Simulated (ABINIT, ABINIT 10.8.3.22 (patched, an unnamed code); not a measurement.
# CsH (Pm-3m): G0W0 on several meshes in ABINIT

Aim: the GW shift of CsH (Pm-3m) against the k mesh.

Method: LDA and many-body steps on it, plane waves, in ABINIT 10.8.3.22 (patched build).

## (1) The starting structure

The structure is cubic, space group Pm-3m (No. 221). Conventional cell: a = 3.818 Å, b = 3.818 Å, c = 3.818 Å, α = 90.00°, β = 90.00°, γ = 90.00°. Nearest to Cs lie 8 H at 3.31 Å. H has 8 Cs at 3.31 Å nearest. Farther neighbours are not listed.

The cell and positions are those that the Materials Project relaxed with its own functionals (PBE, PBE+U or r2SCAN), kept fixed. Spin-orbit coupling is left out unless a step names it.

## (2) Empty states on the mesh, 4×4×4 mesh, 103 bands

This step: ABINIT 10.8.3.22 (patched build); DFT, LDA, plane waves, norm-conserving pseudopotentials.

The sums over transitions need many empty states on a uniform mesh; this step solves for them.

File run.abi:

```
acell 3*1.0 Angstrom
rprim 
  3.818408540000 0.000000000000 0.000000000000
  0.000000000000 3.818408540000 0.000000000000
  0.000000000000 0.000000000000 3.818408540000
ntypat 2
znucl 55 1
natom 2
typat 1 2
xred 
  0.000000000000 0.000000000000 0.000000000000
  0.500000000000 0.500000000000 0.500000000000
pp_dirpath "pseudos"
pseudos "Cs.upf, H.upf"
ecut 31
ngkpt 4 4 4
nshiftk 1
shiftk 0 0 0
kptopt 1
chksymbreak 0
iscf -2
irdden 1
istwfk *1
nband 103
nbdbuf 8
tolwfr 1e-09
nstep 60
prtvol 0
indata_prefix "in"
outdata_prefix "out"
tmpdata_prefix "tmp"
```

Launch:

```
$ abinit run.abi > log
```

Numbers of over 12 decimals in the logs are rounded to 6 here.

Log:

```text
.Version 10.8.3.22 of ABINIT. v10.8.2 released Aug 2026.

 Symmetries : space group Pm -3 m (#221); Bravais cP (primitive cubic)
[... echo of the input left out ...]
== DATASET  1 ==================================================================
-   mpi_nproc: 1, omp_nthreads: -1 (-1 if OMP is not activated)

--- !DatasetInfo
iteration_state: {dtset: 1, }
dimensions: {natom: 2, nkpt: 10, mband: 103, nsppol: 1, nspinor: 1, nspden: 1, mpw: 3136, }
cutoff_energies: {ecut:  31.0, pawecutdg:  -1.0, }
[...]
2.15821    2.15821    2.17911    2.17911    2.17911    2.19647    2.19647    2.19647
   2.70776    2.70776    2.77754    2.77754    2.77754    2.83326    2.85043    2.85043
   2.85043    2.85340    2.85340    2.85340    2.89946    3.04283    3.04295
 prteigrs : prtvol=0 or 1, do not print more k-points.

== END DATASET(S) ==============================================================
================================================================================

 -outvars: echo values of variables after computation  --------
            nband         103
             nkpt          10
          spgroup         221
 [... the other variables as echoed above ...]

 Calculation completed.
```

Wall time 72 s (1 MPI rank of Arm Neoverse V1, shared host); peak memory 0.11 GiB.

This step gave:

| Item | Value |
| --- | --- |
| gap | 2.297 eV |
| k of the valence top | 0.5, 0.5, 0.5 |
| k of the conduction bottom | 0.5, 0, 0 |
| least direct gap | 2.488 eV |
| k points computed | 10 |
| lowest point of the top converged band, above the valence top | 66.6088 eV |

On this mesh the gap is 2.297 eV.

The density comes from a self-consistent run that is not shown.

## (3) Screening, 4×4×4 mesh, 41 bands, screening to 114.3 eV

The RPA dielectric matrix is built and inverted for each q.

This step: RPA screening on LDA, plane waves, norm-conserving pseudopotentials.

run.abi: that of step 2 with these lines changed.

```diff
@@ -20,10 +20,11 @@
 chksymbreak 0
-iscf -2
-irdden 1
 istwfk *1
-nband 103
-nbdbuf 8
-tolwfr 1e-09
-nstep 60
-prtvol 0
+occopt 1
+irdwfk 1
+optdriver 3
+nband 41
+ecuteps 4.2
+inclvkb 2
+awtr 1
+symchi 1
 indata_prefix "in"
```

Launch:

```
$ abinit run.abi > log
```

Log:

```text
.Version 10.8.3.22 of ABINIT. v10.8.2 released Aug 2026.

 Symmetries : space group Pm -3 m (#221); Bravais cP (primitive cubic)
[... echo of the input left out ...]
== DATASET  1 ==================================================================
-   mpi_nproc: 1, omp_nthreads: -1 (-1 if OMP is not activated)

--- !DatasetInfo
iteration_state: {dtset: 1, }
dimensions: {natom: 2, nkpt: 10, mband: 41, nsppol: 1, nspinor: 1, nspden: 1, mpw: 3136, }
cutoff_energies: {ecut:  31.0, pawecutdg:  -1.0, }
electrons: {nelect:   1.00000000E+01, charge:   0.00000000E+00, occopt:   1.00000000E+00, tsmear:   1.00000000E-02, }

 SCREENING: Calculation of the susceptibility and dielectric matrices

 Based on a program developped by R.W. Godby, V. Olevano, G. Onida, and L. Reining.
 Incorporated in ABINIT by V. Olevano, G.-M. Rignanese, and M. Torrent.
.Using double precision arithmetic ; gwpc =  8

[... cell and pseudopotentials left out ...]
--------------------------------------------------------------------------------

 ==== K-mesh for the wavefunctions ====
 Number of points in the irreducible wedge :    10
[... list of points left out ...]
 Together with 48 symmetry operations and time-reversal symmetry
 yields    64 points in the full Brillouin Zone.

 ==== Q-mesh for the screening function ====
 Number of points in the irreducible wedge :    10
[... list of points left out ...]
 Together with 48 symmetry operations and time-reversal symmetry
 yields    64 points in the full Brillouin Zone.

 setmesh: FFT mesh size selected  =    25x   25x   25
          total number of points  =        15625

 vcoul_init : cutoff-mode = AUXILIARY_FUNCTION
 q-points for optical limit:   1
     1)      0.000010    0.000020    0.000030

- screening: taking advantage of time-reversal symmetry
- Maximum band index for partially occupied states nbvw = 5
- Remaining bands to be divided among processors   nbcw = 36
- Number of bands treated by each node ~36

 Number of electrons calculated from density =   10.0000; Expected =   10.0000
 average of density, n =  0.026617
 r_s =    2.0777
 omega_plasma =   15.7374 [eV]

 calculating chi0 at frequencies [eV] :
  1    0.000000E+00    0.000000E+00
  2    0.000000E+00    1.573743E+01

--------------------------------------------------------------------------------
  q-point number  1        q = ( 0.000000, 0.000000, 0.000000) [r.l.u.]
--------------------------------------------------------------------------------
[... chi0 elements left out ...]
 For q-point:  0.000010 0.000020 0.000030
  dielectric constant =   3.8327
  dielectric constant without local fields =   4.3566

  Average fulfillment of the sum rule on Im[epsilon] for q-point    1 :     68.06  [%]
[... wings left out ...]
  q-point number  2        q = ( 0.250000, 0.000000, 0.000000) [r.l.u.]
--------------------------------------------------------------------------------
[... chi0 elements left out ...]
  Average fulfillment of the sum rule on Im[epsilon] for q-point    2 :     94.16  [%]

 [... 8 further q-points ...]
```

The job ended after 15 s (1 MPI rank; peak memory 0.19 GiB).

Numbers from this step:

```yaml
eps_infinity_with_local_fields_on_this_mesh_along_the_program_s_q_direction: 3.833
the_same_without_local_fields: 4.357
plasma_frequency: 15.74 eV
plane_waves_in_the_screening_matrix: 171
```

Local fields lower ε∞ by 12 %. On a Γ-centred mesh this coarse the value itself is usually too large, while a short band sum pulls it down.

## (4) 4×4×4

The self-energy is evaluated for the states that the input lists, and the levels follow from it, in one-shot runs by the linearised quasiparticle equation.

This step: G0W0 on LDA, plane waves, norm-conserving pseudopotentials.

run.abi: that of step 3 with these lines changed.

```diff
@@ -23,8 +23,19 @@
 irdwfk 1
-optdriver 3
+optdriver 4
 nband 41
+gwcalctyp 0
+ecutsigx 31
+symsigma 1
+nkptgw 3
+kptgw 
+  0.5000000000 0.5000000000 0.5000000000
+  0.5000000000 0.0000000000 0.0000000000
+  0.0000000000 0.0000000000 0.0000000000
+bdgw 
+  2 8
+  3 7
+  2 7
 ecuteps 4.2
-inclvkb 2
-awtr 1
-symchi 1
+irdscr 1
+ppmodel 1
 indata_prefix "in"
```

Launch:

```
$ abinit run.abi > log
```

Log:

```text
.Version 10.8.3.22 of ABINIT. v10.8.2 released Aug 2026.

 Symmetries : space group Pm -3 m (#221); Bravais cP (primitive cubic)
[... echo of the input left out ...]
== DATASET  1 ==================================================================
-   mpi_nproc: 1, omp_nthreads: -1 (-1 if OMP is not activated)

--- !DatasetInfo
iteration_state: {dtset: 1, }
dimensions: {natom: 2, nkpt: 10, mband: 41, nsppol: 1, nspinor: 1, nspden: 1, mpw: 3136, }
cutoff_energies: {ecut:  31.0, pawecutdg:  -1.0, }
electrons: {nelect:   1.00000000E+01, charge:   0.00000000E+00, occopt:   1.00000000E+00, tsmear:   1.00000000E-02, }

 SIGMA: Calculation of the GW corrections

 Based on a program developped by R.W. Godby, V. Olevano, G. Onida, and L. Reining.
 Incorporated in ABINIT by V. Olevano, G.-M. Rignanese, and M. Torrent.
.Using double precision arithmetic ; gwpc =  8

[... cell and pseudopotentials left out ...]
--------------------------------------------------------------------------------

 ==== K-mesh for the wavefunctions ====
 Number of points in the irreducible wedge :    10
[... list of points left out ...]
 Together with 48 symmetry operations and time-reversal symmetry
 yields    64 points in the full Brillouin Zone.

 ==== Q-mesh for screening function ====
 Number of points in the irreducible wedge :    10
[... list of points left out ...]
 Together with 48 symmetry operations and time-reversal symmetry
 yields    64 points in the full Brillouin Zone.

 vcoul_init : cutoff-mode = AUXILIARY_FUNCTION
 q-points for optical limit:   1
     1)      0.000010    0.000020    0.000030
 setmesh: FFT mesh size selected  =    40x   40x   40
          total number of points  =        64000

 Number of electrons calculated from density =   10.0000; Expected =   10.0000
 average of density, n =  0.026617
 r_s =    2.0777
 omega_plasma =   15.7374 [eV]

 === KS Band Gaps ===
  >>>> For spin  1
   Minimum direct gap =   2.4881 [eV], located at k-point      :   0.5000  0.5000  0.5000
   Fundamental gap    =   2.2974 [eV], Top of valence bands at :   0.5000  0.5000  0.5000
                                       Bottom of conduction at :   0.5000  0.0000  0.0000
 SIGMA fundamental parameters:
 PLASMON POLE MODEL  1
 number of plane-waves for SigmaX                 3071
 number of plane-waves for SigmaC and W            171
 number of plane-waves for wavefunctions          3071
 number of bands                                    41
 number of independent spin polarizations            1
 number of spinorial components                      1
 number of k-points in IBZ                          10
 number of q-points in IBZ                          10
 number of symmetry operations                      48
 number of k-points in BZ                           64
 number of q-points in BZ                           64
 number of frequencies for dSigma/dE                 9
 frequency step for dSigma/dE [eV]                0.25
 number of omega for Sigma on real axis              0
 max omega for Sigma on real axis  [eV]           0.00
 zcut for avoiding poles [eV]                     0.10

 EPSILON^-1 parameters (SCR file):
 dimension of the eps^-1 matrix on file            171
 dimension of the eps^-1 matrix used               171
 number of plane-waves for wavefunctions          3071
 number of bands                                    41
 number of q-points in IBZ                          10
 number of frequencies                               2
 number of real frequencies                          1
 number of imag frequencies                          1

 matrix elements of self-energy operator (all in [eV])

 Perturbative Calculation

--- !SelfEnergy_ee
iteration_state: {dtset: 1, }
kpoint     : [   0.500,    0.500,    0.500, ]
spin       : 1
KS_gap     :    2.488
QP_gap     :    4.402
Delta_QP_KS:    1.913
data: !SigmaeeData |
     Band     E0 <VxcDFT>   SigX SigC(E0)      Z dSigC/dE  Sig(E)    E-E0       E
        2  -6.265 -12.525 -17.202   2.925   0.773  -0.293 -13.880  -1.355  -7.620
        3  -6.265 -12.525 -17.202   2.925   0.773  -0.293 -13.880  -1.355  -7.620
        4  -6.265 -12.525 -17.202   2.925   0.773  -0.293 -13.880  -1.355  -7.620
        5   2.652  -9.762 -12.821   1.793   0.772  -0.295 -10.740  -0.977   1.675
        6   5.141  -7.818  -3.689  -2.994   0.825  -0.213  -6.882   0.936   6.077
        7   5.141  -7.818  -3.689  -2.994   0.825  -0.213  -6.882   0.936   6.077
[...]
--- !SelfEnergy_ee
iteration_state: {dtset: 1, }
kpoint     : [   0.500,    0.000,    0.000, ]
spin       : 1
KS_gap     :    2.559
QP_gap     :    4.563
Delta_QP_KS:    2.004
data: !SigmaeeData |
     Band     E0 <VxcDFT>   SigX SigC(E0)      Z dSigC/dE  Sig(E)    E-E0       E
[...]
--- !SelfEnergy_ee
iteration_state: {dtset: 1, }
kpoint     : [   0.000,    0.000,    0.000, ]
spin       : 1
KS_gap     :    5.220
QP_gap     :    7.454
Delta_QP_KS:    2.234
data: !SigmaeeData |
     Band     E0 <VxcDFT>   SigX SigC(E0)      Z dSigC/dE  Sig(E)    E-E0       E
[...]
5   0.539  -8.712 -12.293   2.192   0.765  -0.306  -9.775  -1.063  -0.524
        6   5.759  -8.498  -3.789  -3.280   0.820  -0.220  -7.327   1.171   6.930
        7   5.759  -8.498  -3.789  -3.280   0.820  -0.220  -7.327   1.171   6.930

== END DATASET(S) ==============================================================
================================================================================

 -outvars: echo values of variables after computation  --------
           etotal      0.0000000000E+00
            nband          41
             nkpt          10
          spgroup         221
 [... the other variables as echoed above ...]

 Calculation completed.
```

Run time: 16 s. Hardware: 1 MPI rank; peak memory 0.21 GiB.

Numbers from this step:

```yaml
g0w0_gap_on_the_points_computed: 4.261 eV
starting_gap_on_the_mesh: 2.297 eV
k_of_the_valence_top: 0.5, 0.5, 0.5
k_of_the_conduction_bottom: 0.5, 0, 0
z_at_the_valence_top: 0.772
z_at_the_conduction_bottom: 0.827
least_direct_g0w0_gap_on_the_computed_points: 4.402 eV
```

The gap on the mesh goes from 2.30 eV to 4.26 eV, a correction of +1.96 eV.

## (5) Empty states on the mesh, 2×2×2 mesh, 45 bands

This step: DFT, LDA, plane waves, norm-conserving pseudopotentials.

File run.abi:

```
acell 3*1.0 Angstrom
rprim 
  3.818408540000 0.000000000000 0.000000000000
  0.000000000000 3.818408540000 0.000000000000
  0.000000000000 0.000000000000 3.818408540000
ntypat 2
znucl 55 1
natom 2
typat 1 2
xred 
  0.000000000000 0.000000000000 0.000000000000
  0.500000000000 0.500000000000 0.500000000000
pp_dirpath "pseudos"
pseudos "Cs.upf, H.upf"
ecut 31
ngkpt 2 2 2
nshiftk 1
shiftk 0 0 0
kptopt 1
chksymbreak 0
iscf -2
irdden 1
istwfk *1
nband 45
nbdbuf 4
tolwfr 1e-09
nstep 60
prtvol 0
indata_prefix "in"
outdata_prefix "out"
tmpdata_prefix "tmp"
```

Launch:

```
$ abinit run.abi > log
```

Log:

```text
.Version 10.8.3.22 of ABINIT. v10.8.2 released Aug 2026.

 Symmetries : space group Pm -3 m (#221); Bravais cP (primitive cubic)
[... echo of the input left out ...]
== DATASET  1 ==================================================================
-   mpi_nproc: 1, omp_nthreads: -1 (-1 if OMP is not activated)

--- !DatasetInfo
iteration_state: {dtset: 1, }
dimensions: {natom: 2, nkpt: 4, mband: 45, nsppol: 1, nspinor: 1, nspden: 1, mpw: 3136, }
cutoff_energies: {ecut:  31.0, pawecutdg:  -1.0, }
[...]
0.87511    0.87511    0.92479    0.95747    0.95747    0.95747    0.97717    0.97717
   0.97717    1.13198    1.13198    1.14595    1.33458    1.33458    1.33458    1.36430
   1.55041    1.55041    1.55041    1.62126    1.62639
 prteigrs : prtvol=0 or 1, do not print more k-points.

== END DATASET(S) ==============================================================
================================================================================

 -outvars: echo values of variables after computation  --------
            nband          45
             nkpt           4
          spgroup         221
 [... the other variables as echoed above ...]

 Calculation completed.
```

Run time: 11 s. Hardware: 1 MPI rank; peak memory 0.06 GiB.

Numbers from this step:

| Property | Result |
| --- | --- |
| gap | 2.297 eV |
| k of the valence top | 0.5, 0.5, 0.5 |
| k of the conduction bottom | 0.5, 0, 0 |
| least direct gap | 2.488 eV |
| k points computed | 4 |
| lowest point of the top converged band, above the valence top | 32.30 eV |

On this mesh the gap is 2.297 eV.

(Continued in part 2 of 2.)

[Paths, hosts, dates, memory and timing lines, banners, echoed tables and standing remarks are left out of the program output.]

[Logs are printed without paths, hosts, clocks, repeated set-up lines and the standing remarks that a program may print on its own settings, such as how far it seeks lower states.]

[Runs of the session that timed out or met a known fault of the program may be left out.]

[Hosts, paths, dates, database ids (printed as entryN), source tags and the programs' standing remarks are cut or masked in the printed files.]

[G0W0 gaps are taken among the corrected bands and points alone; a level outside them can change the order at an edge.]

[Where the unnamed code stands beside ABINIT at settings called matched, ABINIT's density can come from a denser mesh and the files from another edition; pairs whose starting gaps differed by over 0.03 eV were left out, so agreement reads better than it is.]
